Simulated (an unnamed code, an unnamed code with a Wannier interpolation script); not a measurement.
## GaS (P6_3/mmc): what limits a Wannier interpolation of GW

How do the Wannier model and the GW settings move the interpolated bands of GaS (P6_3/mmc)?

Method: maximally localised Wannier functions, LDA, plane waves, PAW, in the unnamed code.

**1. Starting point**

The structure is hexagonal, space group P6_3/mmc (No. 194). The conventional cell has a = 3.585 Å, b = 3.585 Å, c = 15.500 Å, α = 90.00°, β = 90.00°, γ = 120.00°. Nearest to Ga lie 3 S at 2.34 Å and 1 Ga at 2.48 Å. Nearest to S lie 3 Ga at 2.34 Å. Farther neighbours and most contacts between anions are not listed.

The cell and positions come from the Crystallography Open Database and are kept as given unless a step says otherwise. The default PAW set here is soft_2. Its files were made with PBE.

**2. Wannier model on 12×12×4**

Localised functions give a small Hamiltonian that interpolates between mesh points at no cost.

The input, input.yaml:

```yaml
crystal:
  lattice:
    - [3.585, 0.0, 0.0]
    - [-1.7925, 3.1047010726, 0.0]
    - [0.0, 0.0, 15.5]
  atoms:
    - { symbol: Ga, position: [0.3333333333, 0.6666666667, 0.17] }
    - { symbol: Ga, position: [0.6666666667, 0.3333333333, 0.67] }
    - { symbol: Ga, position: [0.3333333333, 0.6666666667, 0.33] }
    - { symbol: Ga, position: [0.6666666667, 0.3333333333, 0.83] }
    - { symbol: S, position: [0.3333333333, 0.6666666667, 0.6] }
    - { symbol: S, position: [0.6666666667, 0.3333333333, 0.1] }
    - { symbol: S, position: [0.3333333333, 0.6666666667, 0.9] }
    - { symbol: S, position: [0.6666666667, 0.3333333333, 0.4] }
kpoints:
  mp_grid: { grid: [6, 6, 2] }
hamiltonian:
  xc: lda
scf:
  occupations: { method: fixed }
  n_extra_bands: 91
output:
  wannier:
    kmesh: [12, 12, 4]
    projections:
      - { species: Ga, l: s, shell: 4 }
      - { species: Ga, l: p, shell: 4 }
      - { species: S, l: p, shell: 3 }
    minimise: true
    write_hr: true
    seedname: w
    conv_tol: 1.0e-07
    max_iter: 4000
    disentanglement:
      window: [-1.71, 16.25]
      frozen_window: [-1.71, 10.5]
      conv_tol: 1.0e-08
```

On the command line:

```console
$ dft run input.yaml --threads 2 --pin off --max-ram 92160MiB --backend cuda --events-out ev --progress --plain --runs-dir out --devices 1 --max-vram 13GiB  # rebuilt from the run's record
```

Numbers of over 12 decimals in the logs are rounded to 6 here.

Output:

```text
scf.n_extra_bands = 91 over 38 filled bands (N_el = 76.0): the run solves 129 bands
GPUs: using 1 of 1 available (devices: 1).
Engine: dft, x86_64-unknown-linux-gnu
Pseudopotentials: kind: paw
Pseudopotential: Ga, paw, valence charge 13, recommended cutoff 420 eV (normal), Ga.paw
Pseudopotential: S, paw, valence charge 6, recommended cutoff 420 eV (normal), S.paw
Functional definition: SPW92
  exchange = slater_x
  correlation = pw_c
device memory: the entry about to start is reckoned to put 3.3 GiB on a device that reports 60.3 GiB free (of which the cap on the GPU budget leaves the run 13.0 GiB)
GPU FFT provider: cuFFT
GPU libraries: cuBLAS 13.8.2, cuFFT 12.4.0, cuSOLVER 12.3.4
Crystal: 8 atoms, lattice volume = 172.520 Å³
Basis set: ecut = 420 eV, 3333 PW (Γ)
Bands: 129, of which v1, the nominal top of the filled ones, is band 38 counted from 1 (37 counted from 0)
Symmetry: 24 space group operations
Space group: P63/mmc (ITA 194), of the structure as read, at distance tolerance 5.6e-5 Å
k-points: 14 of 72
Non-local potential: Ga, projectors of the file, l = 0: 2, l = 1: 2, l = 2: 3, l = 3: 1
Non-local potential: S, projectors of the file, l = 0: 2, l = 1: 2, l = 2: 2
PAW form: soft (Blöchl's): semilocal exchange-correlation on the pseudo side does not see the compensation charge
PAW frozen core: Ga, regenerated for the run's functional, and the local potential with it (the file was generated under x = pbe(κ = 0.804, μ = 0.219515), c = pbe(β = 0.066725))
PAW frozen core: S, regenerated for the run's functional, and the local potential with it (the file was generated under x = pbe(κ = 0.804, μ = 0.219515), c = pbe(β = 0.066725))
PAW one-centre angular grid: Ga, 590 points (default); XC on 64 Gauss nodes
PAW one-centre angular grid: S, 110 points (default); XC on 64 Gauss nodes
Initial density: superposition of atomic densities (neutral atoms: chi_scale 0, normalization atom), corrected by the library's trained network
Initial wavefunctions: pseudopotential atomic-orbital guess
GPU buffer pool allocated for 62208 grid points (all kernels)
GPU transforms: local potential and band sums: pruned to the plane-wave sphere, on 24×24×108
Functional: x = slater, c = lda
SCF iter   1: F=—  HF=-18311.192940 eV  |F-HF|=—  |Δ(HF+E_count)|=         —  Δρ=7.07e-3  dr2=1.11e-1  ethr=1.77e-3  ⟨swp⟩=4.7  Hψ=6236  notcnv=0  defer=1227
preconditioner: auto → Resta (q_TF=auto, 2.380 Å⁻¹)  ε∞=1.7  [insulator: Δε(μ)=1.345 eV  Ē_g=28.731 eV  n_scr=52 (ndim 8)  ℏωp=24.6 eV  f_vac=0.035  ε∞_Penn≈1.7]
SCF iter   2: F=—  HF=-18311.169468 eV  |F-HF|=—  |Δ(HF+E_count)|=   2.35e-2  Δρ=2.82e-3  dr2=2.35e-2  ethr=1.46e-4  ⟨swp⟩=2.0  Hψ=2113  notcnv=0  defer=1246
SCF iter   3: F=—  HF=-18311.164988 eV  |F-HF|=—  |Δ(HF+E_count)|=   4.48e-3  Δρ=1.67e-3  dr2=3.76e-3  ethr=3.10e-5  ⟨swp⟩=2.0  Hψ=777  notcnv=0  defer=1246
SCF iter   4: F=—  HF=-18311.164361 eV  |F-HF|=—  |Δ(HF+E_count)|=   6.27e-4  Δρ=8.10e-4  dr2=6.73e-4  ethr=4.95e-6  ⟨swp⟩=3.0  Hψ=1155  notcnv=0  defer=1246
SCF iter   5: F=—  HF=-18311.164188 eV  |F-HF|=—  |Δ(HF+E_count)|=   1.72e-4  Δρ=1.61e-4  dr2=4.26e-5  ethr=8.86e-7  ⟨swp⟩=2.0  Hψ=875  notcnv=0  defer=1211
SCF iter   6: F=—  HF=-18311.164269 eV  |F-HF|=—  |Δ(HF+E_count)|=   8.06e-5  Δρ=2.77e-5  dr2=1.44e-6  ethr=5.61e-8  ⟨swp⟩=2.0  Hψ=796  notcnv=0  defer=1211
SCF iter   7: F=-18311.164269 eV  HF=-18311.164269 eV  |F-HF|=4.37e-8  |Δ(HF+E_count)|=   4.00e-7  Δρ=6.45e-6  dr2=6.75e-8  ethr=1.32e-10  ⟨swp⟩=13.1  Hψ=15831  notcnv=0
SCF 1 converged in 7 iterations: F = -18311.164269 eV  dr2 = 6.75e-8
[...]
device memory: the entry about to start is reckoned to put 3.9 GiB (of the 4.0 GiB reckoned in all, the device holds 0.1 GiB already) on a device that reports 55.5 GiB free (of which the cap on the GPU budget leaves the run 12.9 GiB)
NSCF: frozen V_eff on 14 k-points
[...]
device memory: the entry about to start is reckoned to put 3.3 GiB on a device that reports 56.6 GiB free (of which the cap on the GPU budget leaves the run 13.0 GiB)
NSCF: frozen V_eff on 61 k-points
the Wannier pass solved 61 of the 576 points of its mesh, and has the states at the others by symmetry: states obtained by the crystal's operations at points that were solved too leave a residual of 3.98e-13 eV (read by the count's bands and the next), within 6.67e-6 eV
SCF converged after 7 iterations
Free energy (F): -18311.164269 eV
Harris-Foulkes:  -18311.164269 eV  (|F-HF|=4.37e-8)
Internal energy: -18311.164269 eV  (E = F + TS)
E sigma→0 (E₀):  -18311.164269 eV
Fermi energy:    6.101547 eV
--- Per-component energies (eV) ---
  E_band       = -341.417429
  E_kinetic    = 889.838366
  E_local      = -10011.435018  (includes V_loc(G=0)·N_el)
  E_nonlocal   = 1826.811478
  E_hartree    = 4608.648357
  E_xc         = -658.338553
  E_vxc        = -582.890592  (∫ρ·V_xc dr)
  E_paw        = -9928.442343  (= ΣΔE_a)
  E_vpaw       = -1681.047030  (= ΣTr[D̂ρ^β])
  E_aug_tail   = -0.000482  (compensation charges beyond the density's cutoff)
  E_ewald      = -5045.772784
  E_core_change = 7.526710  (= ΣΔE_core)
  E_smearing   = -0.000000  (= −TS)
  E_closure    = 0.000000  (closes the sum)
  Σ components = -18311.164269   (vs F -18311.164269, Δ=0.00e0)
--- Band table (eV; the first three rows and the last of 14) ---
  k-point 0: bands = [... 34 lower, 4.5822, 4.6774, 4.6774, 6.1015, 7.5013, 8.2543, 8.7303, 8.9431, ... 87 higher]
  k-point 1: bands = [... 34 lower, 4.6466, 4.6466, 5.3194, 5.3194, 7.9873, 7.9873, 8.8177, 8.8177, ... 87 higher]
  k-point 2: bands = [... 34 lower, 4.1937, 4.3326, 4.9777, 5.8834, 8.6445, 8.9383, 9.0292, 9.3215, ... 87 higher]
  k-point 13: bands = [... 34 lower, 3.5165, 3.5165, 4.2380, 4.2380, 7.9800, 7.9800, 8.9910, 8.9910, ... 87 higher]
Wannier search: line search 1 of at most 4000: gauge-dependent spread (as the search counts it) 17.5914100 Å², largest recent change 5.8e0 Å² and fall left 1.3e-2 Å² against conv_tol 1.0e-7 Å², 0 stops escaped
```

It took 31 s on 1 × NVIDIA H100 80GB HBM3 (shared by 6 runs) with 2 threads of AMD EPYC 7R13 (Zen 3), shared host; peak memory 2.3 GiB.

This step gave:

| Item | Value |
| --- | --- |
| gauge-invariant spread | 77.72 Å² |
| diagonal spread | 0.6380 Å² |
| off-diagonal spread | 8.811 Å² |
| total spread | 87.17 Å² |
| least projectability | 0.1300 |
| localisation steps | 34 |
| disentanglement steps | 246 |
| r.m.s. interpolation error | 0.001074 eV |
| r.m.s. error near the gap | 0.001313 eV |

Near the gap the model misses directly solved bands by 1.3 meV r.m.s. and by 12 meV at most in the window tested. This tests the starting bands, not the corrections carried with them.

**3. Wannier model on 6×6×2**

Changes to input.yaml since step 2:

```diff
@@ -23,3 +23,3 @@
   wannier:
-    kmesh: [12, 12, 4]
+    kmesh: [6, 6, 2]
     projections:
```

Output:

```text
[...]
GPUs: using 1 of 1 available (devices: 1).
[...]
GPU FFT provider: cuFFT
GPU libraries: cuBLAS 13.8.2, cuFFT 12.4.0, cuSOLVER 12.3.4
Crystal: 8 atoms, lattice volume = 172.520 Å³
Basis set: ecut = 420 eV, 3333 PW (Γ)
Bands: 129, of which v1, the nominal top of the filled ones, is band 38 counted from 1 (37 counted from 0)
Symmetry: 24 space group operations
[...]
k-points: 14 of 72
[...]
GPU buffer pool allocated for 62208 grid points (all kernels)
[...]
SCF iter   1: F=—  HF=-18311.192940 eV  |F-HF|=—  |Δ(HF+E_count)|=         —  Δρ=7.07e-3  dr2=1.11e-1  ethr=1.77e-3  ⟨swp⟩=4.7  Hψ=6236  notcnv=0  defer=1227
[...]
SCF iter   7: F=-18311.164269 eV  HF=-18311.164269 eV  |F-HF|=4.37e-8  |Δ(HF+E_count)|=   4.00e-7  Δρ=6.45e-6  dr2=6.75e-8  ethr=1.32e-10  ⟨swp⟩=13.1  Hψ=15831  notcnv=0
SCF 1 converged in 7 iterations: F = -18311.164269 eV  dr2 = 6.75e-8
[...]
NSCF: frozen V_eff on 14 k-points
[...]
SCF converged after 7 iterations
Free energy (F): -18311.164269 eV
[...]
Internal energy: -18311.164269 eV  (E = F + TS)
E sigma→0 (E₀):  -18311.164269 eV
Fermi energy:    6.101547 eV
[...]
--- Band table (eV; the first three rows and the last of 14) ---
  k-point 0: bands = [... 34 lower, 4.5822, 4.6774, 4.6774, 6.1015, 7.5013, 8.2543, 8.7303, 8.9431, ... 87 higher]
  k-point 1: bands = [... 34 lower, 4.6466, 4.6466, 5.3194, 5.3194, 7.9873, 7.9873, 8.8177, 8.8177, ... 87 higher]
  k-point 2: bands = [... 34 lower, 4.1937, 4.3326, 4.9777, 5.8834, 8.6445, 8.9383, 9.0292, 9.3215, ... 87 higher]
  k-point 13: bands = [... 34 lower, 3.5165, 3.5165, 4.2380, 4.2380, 7.9800, 7.9800, 8.9910, 8.9910, ... 87 higher]
[...]
```

It took 19 s on 1 × NVIDIA H100 80GB HBM3 (shared by 6 runs) with 2 threads; peak memory 1.1 GiB.

This step gave:

| Item | Value |
| --- | --- |
| gauge-invariant spread | 65.55 Å² |
| diagonal spread | 0.5990 Å² |
| off-diagonal spread | 9.852 Å² |
| total spread | 76.00 Å² |
| least projectability | 0.1728 |
| localisation steps | 35 |
| disentanglement steps | 87 |
| r.m.s. interpolation error | 0.02099 eV |
| r.m.s. error near the gap | 0.02060 eV |

Near the gap the model misses directly solved bands by 20.6 meV r.m.s. and by 102 meV at most in the window tested. This tests the starting bands, not the corrections carried with them.

Frozen up to 4.40 eV; above it the model need not follow the bands. The electronic bands at the labelled points (eV, zero at the valence-band top; v1 is the highest filled band, c1 the lowest empty one):

| point | v4 | v3 | v2 | v1 | c1 | c2 | c3 | c4 |
| --- | --- | --- | --- | --- | --- | --- | --- | --- |
| Γ | -1.52 | -1.42 | -1.42 | 0.00 | 1.40 | 2.15 | 2.63 | 2.84 |
| halfway | -2.22 | -2.04 | -1.05 | -0.63 | 2.14 | 2.56 | 2.62 | 2.64 |
| M | -2.60 | -2.38 | -2.26 | -1.68 | 1.43 | 1.46 | 1.93 | 2.19 |
| halfway | -2.68 | -2.22 | -2.18 | -1.66 | 2.14 | 2.14 | 2.32 | 2.90 |
| K | -2.38 | -2.38 | -2.00 | -2.00 | 1.64 | 2.20 | 3.00 | 3.00 |
| halfway | -2.68 | -2.32 | -0.98 | -0.79 | 2.83 | 2.96 | 3.09 | 3.20 |
| Γ | -1.52 | -1.42 | -1.42 | 0.00 | 1.40 | 2.15 | 2.63 | 2.84 |
| halfway | -1.43 | -1.43 | -1.30 | -0.26 | 1.58 | 2.09 | 2.65 | 2.80 |
| A | -1.46 | -1.46 | -0.78 | -0.78 | 1.89 | 1.89 | 2.72 | 2.72 |
| halfway | -2.10 | -2.10 | -0.77 | -0.77 | 2.30 | 2.30 | 2.64 | 2.64 |
| L | -2.60 | -2.60 | -1.97 | -1.97 | 1.63 | 1.63 | 1.86 | 1.86 |
| halfway | -2.43 | -2.43 | -1.86 | -1.86 | 2.14 | 2.14 | 2.57 | 2.57 |
| H | -2.58 | -2.58 | -1.86 | -1.86 | 1.88 | 1.88 | 2.89 | 2.89 |
| halfway | -2.74 | -2.74 | -0.84 | -0.84 | 2.94 | 2.94 | 3.11 | 3.11 |
| A | -1.46 | -1.46 | -0.78 | -0.78 | 1.89 | 1.89 | 2.72 | 2.72 |
| jump to L | -2.60 | -2.60 | -1.97 | -1.97 | 1.63 | 1.63 | 1.86 | 1.86 |
| halfway | -2.61 | -2.44 | -2.18 | -1.76 | 1.46 | 1.60 | 1.84 | 2.09 |
| M | -2.60 | -2.38 | -2.26 | -1.68 | 1.43 | 1.46 | 1.93 | 2.19 |
| jump to H | -2.58 | -2.58 | -1.86 | -1.86 | 1.88 | 1.88 | 2.89 | 2.89 |
| halfway | -2.49 | -2.49 | -1.92 | -1.92 | 1.70 | 2.10 | 2.94 | 2.94 |
| K | -2.38 | -2.38 | -2.00 | -2.00 | 1.64 | 2.20 | 3.00 | 3.00 |

The same for Kohn-Sham, solved directly:

| point | v4 | v3 | v2 | v1 | c1 | c2 | c3 | c4 |
| --- | --- | --- | --- | --- | --- | --- | --- | --- |
| Γ | -1.52 | -1.42 | -1.42 | 0.00 | 1.40 | 2.15 | 2.63 | 2.84 |
| M | -2.60 | -2.38 | -2.26 | -1.68 | 1.43 | 1.46 | 1.93 | 2.19 |
| K | -2.38 | -2.38 | -2.00 | -2.00 | 1.64 | 2.20 | 3.00 | 3.00 |
| Γ | -1.52 | -1.42 | -1.42 | 0.00 | 1.40 | 2.15 | 2.63 | 2.84 |
| A | -1.45 | -1.45 | -0.78 | -0.78 | 1.89 | 1.89 | 2.72 | 2.72 |
| L | -2.60 | -2.60 | -1.97 | -1.97 | 1.63 | 1.63 | 1.86 | 1.86 |
| H | -2.58 | -2.58 | -1.86 | -1.86 | 1.88 | 1.88 | 2.89 | 2.89 |
| A | -1.45 | -1.45 | -0.78 | -0.78 | 1.89 | 1.89 | 2.72 | 2.72 |
| L | -2.60 | -2.60 | -1.97 | -1.97 | 1.63 | 1.63 | 1.86 | 1.86 |
| M | -2.60 | -2.38 | -2.26 | -1.68 | 1.43 | 1.46 | 1.93 | 2.19 |
| H | -2.58 | -2.58 | -1.86 | -1.86 | 1.88 | 1.88 | 2.89 | 2.89 |
| K | -2.38 | -2.38 | -2.00 | -2.00 | 1.64 | 2.20 | 3.00 | 3.00 |

**4. A faulty Wannier input**

Changes to input.yaml since step 3:

```diff
@@ -33,5 +33,2 @@
     max_iter: 4000
-    disentanglement:
-      window: [-1.71, 16.25]
-      frozen_window: [-1.71, 10.5]
-      conv_tol: 1.0e-08
+    disentanglement: { window: [-1.71, 16.25] }
```

Output:

```text
[...]
GPUs: using 1 of 1 available (devices: 1).
[...]
GPU FFT provider: cuFFT
GPU libraries: cuBLAS 13.8.2, cuFFT 12.4.0, cuSOLVER 12.3.4
Crystal: 8 atoms, lattice volume = 172.520 Å³
Basis set: ecut = 420 eV, 3333 PW (Γ)
Bands: 129, of which v1, the nominal top of the filled ones, is band 38 counted from 1 (37 counted from 0)
Symmetry: 24 space group operations
[...]
k-points: 14 of 72
[...]
GPU buffer pool allocated for 62208 grid points (all kernels)
[...]
SCF iter   1: F=—  HF=-18311.192940 eV  |F-HF|=—  |Δ(HF+E_count)|=         —  Δρ=7.07e-3  dr2=1.11e-1  ethr=1.77e-3  ⟨swp⟩=4.7  Hψ=6236  notcnv=0  defer=1227
[...]
SCF iter   7: F=-18311.164269 eV  HF=-18311.164269 eV  |F-HF|=4.37e-8  |Δ(HF+E_count)|=   4.00e-7  Δρ=6.45e-6  dr2=6.75e-8  ethr=1.32e-10  ⟨swp⟩=13.1  Hψ=15831  notcnv=0
SCF 1 converged in 7 iterations: F = -18311.164269 eV  dr2 = 6.75e-8
[...]
SCF converged after 7 iterations
Free energy (F): -18311.164269 eV
[...]
Internal energy: -18311.164269 eV  (E = F + TS)
E sigma→0 (E₀):  -18311.164269 eV
Fermi energy:    6.101547 eV
[...]
--- Band table (eV; the first three rows and the last of 14) ---
  k-point 0: bands = [... 34 lower, 4.5822, 4.6774, 4.6774, 6.1015, 7.5013, 8.2543, 8.7303, 8.9431, ... 87 higher]
  k-point 1: bands = [... 34 lower, 4.6466, 4.6466, 5.3194, 5.3194, 7.9873, 7.9873, 8.8177, 8.8177, ... 87 higher]
  k-point 2: bands = [... 34 lower, 4.1937, 4.3326, 4.9777, 5.8834, 8.6445, 8.9383, 9.0292, 9.3215, ... 87 higher]
  k-point 13: bands = [... 34 lower, 3.5165, 3.5165, 4.2380, 4.2380, 7.9800, 7.9800, 8.9910, 8.9910, ... 87 higher]
[...]
```

Elapsed: 17 s, on 1 × NVIDIA H100 80GB HBM3 (shared by 6 runs) with 2 threads; peak memory 1.1 GiB.

This step gave:

```yaml
gauge_invariant_spread: 61.43 Å²
diagonal_spread: 0.5686 Å²
off_diagonal_spread: 8.573 Å²
total_spread: 70.58 Å²
least_projectability: 0.1705
localisation_steps: 32
disentanglement_steps: 211
r_m_s_interpolation_error: 0.08366 eV
r_m_s_error_near_the_gap: 0.1126 eV
```

No frozen window. Electronic bands along the path, in eV, zero at the valence-band top; v1 is the highest filled band, c1 the lowest empty one:

| point | v4 | v3 | v2 | v1 | c1 | c2 | c3 | c4 |
| --- | --- | --- | --- | --- | --- | --- | --- | --- |
| Γ | -1.42 | -1.42 | -1.37 | 0.06 | 1.47 | 2.15 | 2.65 | 2.85 |
| halfway | -2.21 | -2.03 | -0.87 | -0.51 | 2.17 | 2.60 | 2.65 | 2.67 |
| M | -2.60 | -2.38 | -2.03 | -1.38 | 1.47 | 1.47 | 2.01 | 2.19 |
| halfway | -2.69 | -2.22 | -1.96 | -1.40 | 2.16 | 2.19 | 2.30 | 2.95 |
| K | -2.38 | -2.38 | -1.76 | -1.76 | 1.64 | 2.24 | 3.00 | 3.00 |
| halfway | -2.67 | -2.31 | -0.89 | -0.64 | 2.84 | 2.97 | 3.14 | 3.20 |
| Γ | -1.42 | -1.42 | -1.37 | 0.06 | 1.47 | 2.15 | 2.65 | 2.85 |
| halfway | -1.43 | -1.43 | -1.15 | -0.17 | 1.63 | 2.09 | 2.67 | 2.81 |
| A | -1.45 | -1.45 | -0.66 | -0.66 | 1.91 | 1.91 | 2.73 | 2.73 |
| halfway | -2.10 | -2.10 | -0.62 | -0.62 | 2.34 | 2.34 | 2.68 | 2.68 |
| L | -2.59 | -2.59 | -1.71 | -1.71 | 1.65 | 1.65 | 1.91 | 1.91 |
| halfway | -2.42 | -2.42 | -1.62 | -1.62 | 2.17 | 2.17 | 2.63 | 2.63 |
| H | -2.55 | -2.55 | -1.64 | -1.64 | 1.89 | 1.89 | 2.91 | 2.91 |
| halfway | -2.73 | -2.73 | -0.70 | -0.70 | 2.96 | 2.96 | 3.13 | 3.13 |
| A | -1.45 | -1.45 | -0.66 | -0.66 | 1.91 | 1.91 | 2.73 | 2.73 |
| jump to L | -2.59 | -2.59 | -1.71 | -1.71 | 1.65 | 1.65 | 1.91 | 1.91 |
| halfway | -2.61 | -2.44 | -1.94 | -1.48 | 1.47 | 1.65 | 1.89 | 2.11 |
| M | -2.60 | -2.38 | -2.03 | -1.38 | 1.47 | 1.47 | 2.01 | 2.19 |
| jump to H | -2.55 | -2.55 | -1.64 | -1.64 | 1.89 | 1.89 | 2.91 | 2.91 |
| halfway | -2.46 | -2.46 | -1.70 | -1.70 | 1.71 | 2.13 | 2.96 | 2.96 |
| K | -2.38 | -2.38 | -1.76 | -1.76 | 1.64 | 2.24 | 3.00 | 3.00 |

The same for Kohn-Sham, solved directly:

(Unchanged from step 3.)

The fault put into this input: nothing frozen.

[end of part 1 of 2]

[Paths, hosts, dates, memory and timing lines, banners, echoed tables and standing remarks are left out of the program output.]

[Logs are printed without paths, hosts, clocks, repeated set-up lines and the standing remarks that a program may print on its own settings, such as how far it seeks lower states.]

[Runs of the session that timed out or met a known fault of the program may be left out.]

[Hosts, paths, dates, database ids (printed as entryN), source tags and the programs' standing remarks are cut or masked in the printed files.]
